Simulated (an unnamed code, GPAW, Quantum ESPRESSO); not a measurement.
# The (110) face of bcc Na (4-atom slab): surface electronic structure, part 2 of 6

Wanted: the bands by layer, the work function or ionisation potential, and valence spectra of the (110) face of bcc Na (4-atom slab).

unnamed code, Quantum ESPRESSO 7.5 and GPAW 26.7.0; DFT, PBE, plane-wave PAW, default files, scalar-relativistic (the session's first sound run).

So far, work function, upper face (eV): step 3 (relaxation) 2.84.

### 4. Layer-resolved bands, DOS and potential

This is the main run. States are solved along the surface zone's path and weighed by where they lie along the normal, since photoemission sees the top layers.

The input, input.yaml:

```yaml
crystal:
  lattice:
    - [3.708320779, 0.0, 0.0]
    - [-4.9444277053, 3.4962383595, 0.0]
    - [0.0, 0.0, 23.0834937111]
  atoms:
    - { symbol: Na, position: [1.0, 1.0, 0.6898209834] }
    - { symbol: Na, position: [1.0, 0.5, 0.565584336] }
    - { symbol: Na, position: [1.0, 1.0, 0.434415664] }
    - { symbol: Na, position: [1.0, 0.5, 0.3101790166] }
kpoints:
  mp_grid: { grid: [18, 18, 1] }
scf:
  occupations: { method: fermi_dirac, width: 0.05 }
  n_extra_bands: 10
hamiltonian:
  xc: pbe
  pseudopotentials: { kind: paw }
output:
  forces: true
  write_potential: true
  volumetric_format: []
  efg: { contact_densities: true }
  dos:
    projected: true
    de: 0.05
    e_range: [-30, 12]
    method: { smearing: { sigma: 0.15, scheme: gaussian } }
  eigenstates:
    kpoints:
      - [0.5, 0.0, 0.0]
      - [0.45833333, 0.0, 0.0]
      - [0.41666667, 0.0, 0.0]
      - [0.375, 0.0, 0.0]
      - [0.33333333, 0.0, 0.0]
      - [0.29166667, 0.0, 0.0]
      # [... 32 more points ...]
      - [0.05, 0.05, 0.0]
      - [0.025, 0.025, 0.0]
    e_range: [-8.0, 4.0]
    unfold:
      supercell_matrix: [[1, 0, 0], [0, 1, 0], [0, 0, 1]]
      layers:
        axis: 3
        edges: [0.136895, 0.372297, 0.437882, 0.562118, 0.627703, 0.863105]
```

Run with:

```sh
> dft run input.yaml --threads 8 --pin off --max-ram 14336MiB --backend cpu --events-out ev --progress --plain --runs-dir out
```

Numbers of over 12 decimals in the logs are rounded to 6 here.

What it wrote:

```text
[...]
Crystal: 4 atoms, lattice volume = 299.281 Å³
Basis set: ecut = 420 eV, 5889 PW (Γ), exchange–correlation on 50×90×320 points (8 copies of the dense FFT grid, shifted against one another)
Bands: 28, of which v1, the nominal top of the filled ones, is band 18 counted from 1 (17 counted from 0)
Symmetry: 8 space group operations
[...]
k-points: 91 of 324
[...]
SCF iter   1: F=—  HF=-5945.352255 eV  |F-HF|=—  |Δ(HF+E_count)|=         —  Δρ=1.46e-3  dr2=1.95e-1  ethr=1.77e-3  ⟨swp⟩=7.2  Hψ=12625  notcnv=0  defer=46
[...]
SCF iter   6: F=-5945.331576 eV  HF=-5945.331576 eV  |F-HF|=1.14e-8  |Δ(HF+E_count)|=   3.46e-7  Δρ=2.14e-6  dr2=6.59e-8  ethr=2.78e-10  ⟨swp⟩=15.5  Hψ=19107  notcnv=0
SCF 1 converged in 6 iterations: F = -5945.331576 eV  dr2 = 6.59e-8
  Residual-converged pass: ⟨swp⟩=1.0  Hψ=2912  notcnv=0  max |occ|·‖R‖ = 7.1e-9 eV (tolerance 1.0e-8 eV)  dr2=6.59e-8  dr2_onsite=1.57e-10  max |Δocc| = 1.1e-10
[...]
SCF converged after 6 iterations
Free energy (F): -5945.331576 eV
[...]
Internal energy: -5945.315115 eV  (E = F + TS)
E sigma→0 (E₀):  -5945.323345 eV
Entropy (-TS):   -0.016461 eV (-4.115 meV/atom)
Fermi energy:    -0.481806 eV
[...]
--- Forces (eV/Å), atoms counted from 1 ---
  atom   1  Na     0.00000000     0.00000000     0.00198563
  atom   2  Na    -0.00000000    -0.00000000    -0.04316101
  atom   3  Na    -0.00000000     0.00000000     0.04316101
  atom   4  Na     0.00000000     0.00000000    -0.00198563
  max |Σ_I F_I| component: 1.30e-18 eV/Å
[...]
atom   1  Na V_zz =    +0.385933   η = 0.0250   by run symmetry: allowed
            electrostatic potential = -969.110426 V   contact ρ = 5906.965240 e/Å³
  atom   2  Na V_zz =    -0.055457   η = 0.8055   by run symmetry: allowed
            electrostatic potential = -969.322824 V   contact ρ = 5906.660490 e/Å³
  atom   3  Na V_zz =    -0.055457   η = 0.8055   by run symmetry: allowed
            electrostatic potential = -969.322824 V   contact ρ = 5906.660490 e/Å³
  atom   4  Na V_zz =    +0.385933   η = 0.0250   by run symmetry: allowed
            electrostatic potential = -969.110426 V   contact ρ = 5906.965240 e/Å³
--- Band table (eV; the first three rows and the last of 91) ---
  k-point 0: bands = [... 14 lower, -25.4246, -25.4246, -3.5222, -2.9917, -1.9983, -0.7988, 0.3060, 1.6708, ... 6 higher]
  k-point 1: bands = [... 14 lower, -25.4250, -25.4249, -3.4831, -2.9529, -1.9599, -0.7610, 0.3420, 1.7080, ... 6 higher]
  k-point 2: bands = [... 14 lower, -25.4259, -25.4258, -3.3660, -2.8367, -1.8451, -0.6477, 0.4500, 1.8189, ... 6 higher]
  k-point 90: bands = [... 14 lower, -25.4393, -25.4288, 0.3503, 0.8014, 0.8206, 1.3420, 1.7640, 2.2787, ... 6 higher]
```

It took 5.4 s on 8 threads of AMD EPYC 7B13 (Zen 3), shared host; peak memory 1.2 GiB; 38 s of CPU time.

Numbers from this step:

```
free energy                                    : -5945.3316 eV
energy at zero smearing                        : -5945.3233 eV
smearing term TS                               : 0.01646 eV
Fermi energy                                   : -0.4818 eV
share of occupied states in no projected shell : 0.0056 of the occupied states in the window
DOS at the Fermi level                         : 2.025 states/eV/cell
work function, upper face                      : 2.834 eV
work function, lower face                      : 2.834 eV
```

A(k,E), total over k along the path and E. Zero: Fermi level.

Ten even steps from '_' (0.00 eV⁻¹) to '@' (4.18 eV⁻¹), each cell a mean:
```
==##==**::::======----==++--++==----====--==::========::====
++**@@==::__::--::__--++..==++......--==++--....----....++--
++%%%%::::::______..::==**--==::::--::====::::________::--++
##++==::::::::..::::::--::==::......::++==::..--....--..----
--..::::......::::..::==**++--....::::++==..::..::::..::::**
______--..::......::..::##==..----::::----::::::....::..::++
______--::..::----..::::::----....::--..::::..::----..::::--
______..::::______::::--__..--------..__..::::..____..::--..
________--::--::--::--..____..----::______--::--::::--::--__
________::--..::..::--____________________..--..::....--..__
__________----::----..______________________----::::--::____
__________..------::________________________..--------______
____________..::..______________________________::::________
____________________________________________________________
____________________________________________________________
____________________________________________________________
____________________________________________________________
____________________________________________________________
____________________________________________________________
____________________________________________________________
____________________________________________________________
____________________________________________________________
```
Columns: k along the path (Å⁻¹) from 0 to 5.53 (not evenly spaced); rows upwards: E (eV) from -7.7 to 2.76.

A(k,E), top over k along the path and E. Zero: Fermi level.

Values in eV⁻¹, 12 rows by 16 columns, each cell a mean:
```
0.74 0.74 0.28 0.36 0.37 0.38 0.56 0.64 0.36 0.34 0.58 0.43 0.32 0.38 0.29 0.60
0.69 0.57 0.29 0.17 0.16 0.33 0.57 0.46 0.31 0.28 0.54 0.30 0.21 0.12 0.28 0.51
0.18 0.25 0.27 0.28 0.28 0.28 0.61 0.44 0.25 0.32 0.49 0.29 0.26 0.30 0.27 0.48
0.02 0.13 0.30 0.28 0.29 0.26 0.34 0.37 0.28 0.35 0.18 0.31 0.27 0.31 0.25 0.34
0.01 0.03 0.30 0.30 0.29 0.32 0.08 0.13 0.33 0.15 0.03 0.28 0.30 0.28 0.32 0.17
0.01 0.01 0.18 0.31 0.31 0.23 0.02 0.02 0.03 0.02 0.01 0.13 0.34 0.28 0.32 0.03
0.00 0.01 0.03 0.24 0.25 0.04 0.01 0.01 0.01 0.01 0.01 0.02 0.19 0.30 0.08 0.01
0.00 0.00 0.01 0.02 0.03 0.01 0.01 0.00 0.01 0.00 0.00 0.01 0.02 0.03 0.01 0.01
0.00 0.00 0.00 0.01 0.01 0.01 0.00 0.00 0.00 0.00 0.00 0.00 0.01 0.01 0.01 0.00
0.00 0.00 0.00 0.00 0.00 0.00 0.00 0.00 0.00 0.00 0.00 0.00 0.00 0.01 0.00 0.00
0.00 0.00 0.00 0.00 0.00 0.00 0.00 0.00 0.00 0.00 0.00 0.00 0.00 0.00 0.00 0.00
0.00 0.00 0.00 0.00 0.00 0.00 0.00 0.00 0.00 0.00 0.00 0.00 0.00 0.00 0.00 0.00
```
Columns: k along the path (Å⁻¹) from 0 to 5.53 (not evenly spaced); rows upwards: E (eV) from -7.7 to 2.76.

A(k,E), middle over k along the path and E. Zero: Fermi level.

Ten even steps from '0' (0.00 eV⁻¹) to '9' (0.94 eV⁻¹), each cell a mean:
```
694521111133334422343411111233
558510111024144100243300110132
479211000122933111344110000136
774311111113243110344112112123
423211121015264113244110210125
001221000112932442142311001136
000321111032441111312211111223
000223000323024113202131001322
000122434222002553000314334130
000031121130000000000221221310
000013111310000000000031111300
000002424300000000000014234000
000000242000000000000001431000
000000000000000000000000000000
000000000000000000000000000000
000000000000000000000000000000
000000000000000000000000000000
000000000000000000000000000000
000000000000000000000000000000
000000000000000000000000000000
000000000000000000000000000000
000000000000000000000000000000
```
Columns: k along the path (Å⁻¹) from 0 to 5.53 (not evenly spaced); rows upwards: E (eV) from -7.7 to 2.76.

Peaks of A(k,E) at the labelled points: for each region the eleven nearest the zero at most, each over 6 % of that point's highest, and the highest may be left out; weight and spread sum the levels within three half widths or 0.3 eV, so near peaks share levels. Peaks of the spectral function, the first 40 of 70 rows:

| point | weight on | E (eV) | A (1/eV) | weight near the peak | rms spread of levels (eV) |
| --- | --- | --- | --- | --- | --- |
| (½,0) | total | 0.84 | 2.634 | 2 | 0.226 |
| (½,0) | total | 1.3 | 4.668 | 2 | 0.01 |
| (½,0) | total | 1.82 | 2.804 | 2 | 0.211 |
| (½,0) | total | 2.24 | 2.707 | 2 | 0.211 |
| (½,0) | total | 2.76 | 2.546 | 1 | 0 |
| (½,0) | top | 0.84 | 0.452 | 0.298 | 0.225 |
| (½,0) | top | 1.3 | 1.11 | 0.473 | 0.009 |
| (½,0) | top | 1.82 | 0.864 | 0.633 | 0.211 |
| (½,0) | top | 2.24 | 0.834 | 0.633 | 0.211 |
| (½,0) | top | 2.76 | 0.793 | 0.315 | 0 |
| (½,0) | middle | 0.84 | 0.858 | 0.734 | 0.225 |
| (½,0) | middle | 1.28 | 1.012 | 0.781 | 0.226 |
| (½,0) | middle | 2.24 | 0.802 | 0.376 | 0.137 |
| (½,0) | middle | 2.76 | 0.773 | 0.322 | 0 |
| Γ | total | -3.04 | 2.315 | 1 | 0 |
| Γ | total | -2.52 | 2.342 | 1 | 0 |
| Γ | total | -1.52 | 2.24 | 1 | 0 |
| Γ | total | -0.32 | 2.228 | 1 | 0 |
| Γ | total | 0.78 | 2.223 | 1 | 0 |
| Γ | total | 2.16 | 2.528 | 2 | 0.176 |
| Γ | total | 2.5 | 2.531 | 2 | 0.176 |
| Γ | top | -3.04 | 0.383 | 0.151 | 0 |
| Γ | top | -2.52 | 0.742 | 0.33 | 0 |
| Γ | top | -1.52 | 0.704 | 0.316 | 0 |
| Γ | top | -0.32 | 0.674 | 0.303 | 0 |
| Γ | top | 0.78 | 0.721 | 0.327 | 0 |
| Γ | top | 2.16 | 0.711 | 0.424 | 0.157 |
| Γ | top | 2.48 | 0.373 | 0.424 | 0.157 |
| Γ | middle | -3.04 | 0.791 | 0.366 | 0 |
| Γ | middle | -2.54 | 0.172 | 0.045 | 0 |
| Γ | middle | -1.52 | 0.709 | 0.327 | 0 |
| Γ | middle | -0.32 | 0.255 | 0.11 | 0 |
| Γ | middle | 0.78 | 0.353 | 0.161 | 0 |
| Γ | middle | 2.16 | 0.281 | 0.155 | 0.142 |
| (0,½) | total | 0.04 | 4.667 | 2 | 0 |
| (0,½) | total | 0.52 | 4.717 | 2 | 0 |
| (0,½) | total | 1.58 | 4.459 | 2 | 0 |
| (0,½) | total | 2.74 | 4.439 | 2 | 0 |
| (0,½) | top | 0.04 | 0.764 | 0.294 | 0 |
| (0,½) | top | 0.52 | 1.491 | 0.662 | 0 |

The DOS has structure finer than the step of the table below, so its rows give means over 2 eV, whole bins alone (the curve runs from -27.2 to 3.92 eV). Peaks (eV: height): total -25.1: 56.0; Na 3s -1.3: 1.73, -0.9: 1.73, -0.3: 2.09; Na 2p -25.1: 56.0.

* holds the states left over by the projection beside any projected weight of its own. DOS against E, zero at the Fermi level; means over each step; values in states/eV/cell:

| E (eV) | total | Na 3s | Na 3p* | Na 2p |
| --- | --- | --- | --- | --- |
| -26 | 7.59 | 0.00307 | 0 | 7.58 |
| -24 | 4.41 | 0.00192 | 0 | 4.41 |
| -22 | 0 | 0 | 0 | 0 |
| -20 | 0 | 0 | 0 | 0 |
| -18 | 0 | 0 | 0 | 0 |
| -16 | 0 | 0 | 0 | 0 |
| -14 | 0 | 0 | 0 | 0 |
| -12 | 0 | 0 | 0 | 0 |
| -10 | 0 | 0 | 0 | 0 |
| -8 | 0 | 0 | 0 | 0 |
| -6 | 0 | 0 | 0 | 0 |
| -4 | 0.0192 | 0.0191 | 7.4e-5 | 0 |
| -2 | 1.07 | 1.05 | 0.0184 | 0 |
| 0 | 2.12 | 1.68 | 0.437 | 0 |
| 2 | 3.15 | 0.797 | 2.35 | 0 |

Simulated valence spectra by photon energy, shown to 13 eV, since a deeper line would dwarf them at some energies; the 100 % can be that line's tail at the edge; this run's widths, added to any smearing of the DOS itself: Gaussian 0.35 eV, Lorentzian 0.05 eV plus 0.03 an eV of depth. The intensity by binding energy, zero at the Fermi level; values in % of the maximum within 13 eV:

| binding energy (eV) | 21.2 eV | 150 eV | 400 eV | 1486.7 eV | 8047.8 eV |
| --- | --- | --- | --- | --- | --- |
| -1.0 | 0.797 | 9.11 | 4.58 | 1.69 | 0.937 |
| -0.5 | 2.17 | 10.7 | 6.05 | 3.09 | 2.32 |
| 0.0 | 55.8 | 59.7 | 57.5 | 56.0 | 55.7 |
| 0.5 | 91.8 | 92.7 | 92.4 | 92.2 | 92.2 |
| 1.0 | 88.4 | 89.6 | 89.5 | 89.4 | 89.4 |
| 1.5 | 74.8 | 77.4 | 76.7 | 76.3 | 76.1 |
| 2.0 | 58.7 | 63.0 | 61.5 | 60.4 | 60.2 |
| 2.5 | 43.4 | 49.6 | 47.0 | 45.2 | 44.8 |
| 3.0 | 17.6 | 27.1 | 22.3 | 19.2 | 18.4 |
| 3.5 | 2.07 | 14.1 | 7.57 | 3.42 | 2.33 |
| 4.0 | 0.737 | 13.5 | 6.55 | 2.12 | 0.962 |
| 4.5 | 0.435 | 13.9 | 6.55 | 1.88 | 0.662 |
| 5.0 | 0.295 | 14.4 | 6.73 | 1.82 | 0.529 |
| 5.5 | 0.216 | 15.1 | 6.98 | 1.81 | 0.460 |
| 6.0 | 0.166 | 15.8 | 7.29 | 1.85 | 0.421 |
| 6.5 | 0.131 | 16.7 | 7.65 | 1.91 | 0.400 |
| 7.0 | 0.107 | 17.6 | 8.05 | 1.98 | 0.390 |
| 7.5 | 0.0890 | 18.6 | 8.49 | 2.07 | 0.388 |
| 8.0 | 0.0752 | 19.6 | 8.98 | 2.17 | 0.392 |
| 8.5 | 0.0645 | 20.8 | 9.51 | 2.29 | 0.400 |
| 9.0 | 0.0559 | 22.1 | 10.1 | 2.42 | 0.412 |
| 9.5 | 0.0489 | 23.6 | 10.8 | 2.57 | 0.429 |
| 10.0 | 0.0432 | 25.1 | 11.5 | 2.74 | 0.448 |
| 10.5 | 0.0384 | 26.9 | 12.3 | 2.92 | 0.472 |
| 11.0 | 0.0344 | 28.8 | 13.1 | 3.12 | 0.499 |
| 11.5 | - | 31.0 | 14.1 | 3.35 | 0.530 |
| 12.0 | - | 33.4 | 15.2 | 3.61 | 0.566 |
| 12.5 | - | 36.1 | 16.4 | 3.90 | 0.607 |

Maxima picked by a test of local sharpness, so broad peaks and shoulders can be missing; peaks within 0.45 eV of a curve's cut are left out. Valence peaks, by row:

| photon energy (eV) | binding energy (eV) | height (% of the maximum within 13 eV) | main shell | its share (%) |
| --- | --- | --- | --- | --- |
| 21.2 | 0.8 | 90.86 | Na 3s | 98.82 |
| 21.2 | 0.3 | 100 | Na 3s | 97.76 |
| 150 | 25.05 | 29423 | Na 2p | 100 |
| 150 | 0.8 | 91.76 | Na 3s | 87.77 |
| 150 | 0.3 | 100 | Na 3s | 87.49 |
| 400 | 25.05 | 13387 | Na 2p | 100 |
| 400 | 0.8 | 91.71 | Na 3s | 94.44 |
| 400 | 0.3 | 100 | Na 3s | 94.31 |
| 1487 | 25.05 | 3155 | Na 2p | 99.99 |
| 1487 | 0.8 | 91.69 | Na 3s | 98.68 |
| 1487 | 0.3 | 100 | Na 3s | 98.64 |
| 8048 | 25.05 | 473.7 | Na 2p | 99.92 |
| 8048 | 0.8 | 91.69 | Na 3s | 99.8 |
| 8048 | 0.3 | 100 | Na 3s | 99.79 |

The planar mean, electrostatic potential oscillates, so the rows of the table below give means over windows of 1 Å about each position, cut where the curve ends. Its maxima inside the range that stand out by 2 % of the span (Å: eV): 8.5: 1.70, 11.5: 1.93, 14.6: 1.70. Its minima: 7.2: -5.76, 10.1: -5.63, 13.0: -5.63, 15.9: -5.76.

From the Fermi level. Planar mean, electrostatic potential against z; means over each step:

| z (Å) | planar mean, electrostatic potential (eV) |
| --- | --- |
| 0 | 2.83 |
| 1 | 2.83 |
| 2 | 2.83 |
| 3 | 2.82 |
| 4 | 2.77 |
| 5 | 2.49 |
| 6 | 1.14 |
| 7 | -3.99 |
| 8 | 0.177 |
| 9 | 0.885 |
| 10 | -4.06 |
| 11 | 0.794 |
| 12 | 1.07 |
| 13 | -4.02 |
| 14 | 0.579 |
| 15 | 0.534 |
| 16 | -4.12 |
| 17 | 0.878 |
| 18 | 2.44 |
| 19 | 2.76 |
| 20 | 2.82 |
| 21 | 2.83 |
| 22 | 2.83 |

Window up to 3.9 eV. Shell moments, by row:

| element | shell | occupied states an atom | centre of occupied part (eV) | rms width of occupied part (eV) | centre up to the window's top (eV) | rms width up to the window's top (eV) |
| --- | --- | --- | --- | --- | --- | --- |
| Na | 3s | 0.9629 | -1.293 | 1.459 | -0.0343 | 1.82 |
| Na | 2p | 5.997 | -25.06 | 0.1489 | -25.06 | 0.1489 |
| Na | 3p* | 0.04107 | -0.6387 | 0.5968 | 2.51 | 1.054 |

The spectra weight each projected shell by its atomic cross section (Dirac–Hartree–Slater) and angular factor, for linear light with the analyser at 30° from the polarisation. Broadening, on top of any smearing of the DOS itself: a Gaussian of 0.35 eV and a Lorentzian of 0.05 eV plus 0.03 times the binding energy (full widths), Fermi edge at 300 K. Each atom is damped by exp[−depth/(λ cos θ)], θ = 0° from the normal, λ from the universal curve. Curves are cut 10 eV under the photon energy, above any shell that the free atom's threshold puts out of reach, or at the lower edge of the window: 11.2 eV at 21.2 eV, 27.2 eV at 150 eV, 27.2 eV at 400 eV, 27.2 eV at 1486.7 eV and 27.2 eV at 8047.8 eV. A star in tables and legends marks shells that hold the states left over by the projection (0.6 % of the filled ones), a stand-in for orbitals that the files don't project on. Dipole terms alone, which is rough above 3 keV; no background, satellites or final-state effects.

How the area divides among the shells (%):

| shell | 21.2 eV | 150 eV | 400 eV | 1486.7 eV | 8047.8 eV |
| --- | --- | --- | --- | --- | --- |
| Na 3s | 98.9 | 0.5 | 1.1 | 4.6 | 24.4 |
| Na 2p | 0.0 | 99.5 | 98.9 | 95.4 | 75.6 |

Cross sections used, in Mb an electron:

| shell | 21.2 eV | 150 eV | 400 eV | 1486.7 eV | 8047.8 eV |
| --- | --- | --- | --- | --- | --- |
| Na 3s | 0.098 | 0.0082 | 0.0015 | 8.5e-5 | 8.8e-7 |
| Na 2p | - | 0.35 | 0.028 | 4.4e-4 | 9.0e-7 |

Regions along c: top from 14.5 to 19.9 Å, middle from 10.1 to 13.0 Å. The middle region lies between layers and holds no atom.

States with weight above 0.08 nearest the zero at (½,0) of the zone, within the window kept, -3.0 to 2.8 eV (levels that the program groups as degenerate share a row):

| E (eV) | weight, total | weight, top | weight, middle |
| --- | --- | --- | --- |
| 0.83 | 1.00 | 0.15 | 0.35 |
| 1.28 | 1.00 | 0.14 | 0.38 |
| 1.30 | 1.00 | 0.33 | 0.05 |
| 1.82 | 1.00 | 0.32 | 0.04 |
| 2.25 | 1.00 | 0.31 | 0.33 |
| 2.76 | 1.00 | 0.32 | 0.32 |

States with weight above 0.08 nearest the zero at Γ of the zone, within the window kept, -3.0 to 2.8 eV (levels that the program groups as degenerate share a row):

| E (eV) | weight, total | weight, top | weight, middle |
| --- | --- | --- | --- |
| -3.04 | 1.00 | 0.15 | 0.37 |
| -2.51 | 1.00 | 0.33 | 0.04 |
| -1.52 | 1.00 | 0.32 | 0.33 |
| -0.32 | 1.00 | 0.30 | 0.11 |
| 0.79 | 1.00 | 0.33 | 0.16 |
| 2.15 | 1.00 | 0.31 | 0.12 |
| 2.50 | 1.00 | 0.12 | 0.03 |

States with weight above 0.08 nearest the zero at (0,½) of the zone, within the window kept, -3.0 to 2.8 eV (levels that the program groups as degenerate share a row):

| E (eV) | weight, total | weight, top | weight, middle |
| --- | --- | --- | --- |
| 0.04 | 2.00 | 0.29 | 0.73 |
| 0.53 | 2.00 | 0.66 | 0.10 |
| 1.58 | 2.00 | 0.62 | 0.65 |
| 2.73 | 2.00 | 0.63 | 0.20 |

States with weight above 0.08 nearest the zero at (½,½) of the zone, within the window kept, -3.0 to 2.8 eV (levels that the program groups as degenerate share a row):

| E (eV) | weight, total | weight, top | weight, middle |
| --- | --- | --- | --- |
| 0.04 | 2.00 | 0.29 | 0.73 |
| 0.53 | 2.00 | 0.66 | 0.10 |
| 1.58 | 2.00 | 0.62 | 0.65 |
| 2.73 | 2.00 | 0.63 | 0.20 |

The largest force component on a free atom is 0.002 eV/Å, so the atoms are at rest for these settings too. At the Fermi level the DOS is 2.02 states/eV a cell, and on the broadened curves Na 3s holds 89 % of the total there.

[end of part 2 of 6]

[Logs are printed without paths, hosts, clocks, repeated set-up lines and the standing remarks that a program may print on its own settings, such as how far it seeks lower states.]

[Hosts, paths, dates, database ids (printed as entryN), source tags and the programs' standing remarks are cut or masked in the printed files.]

[Maps of the electrostatic potential energy from the unnamed code leave out the sawtooth potential of an applied field or a dipole correction, so their vacuum need not be flat; work functions include it.]
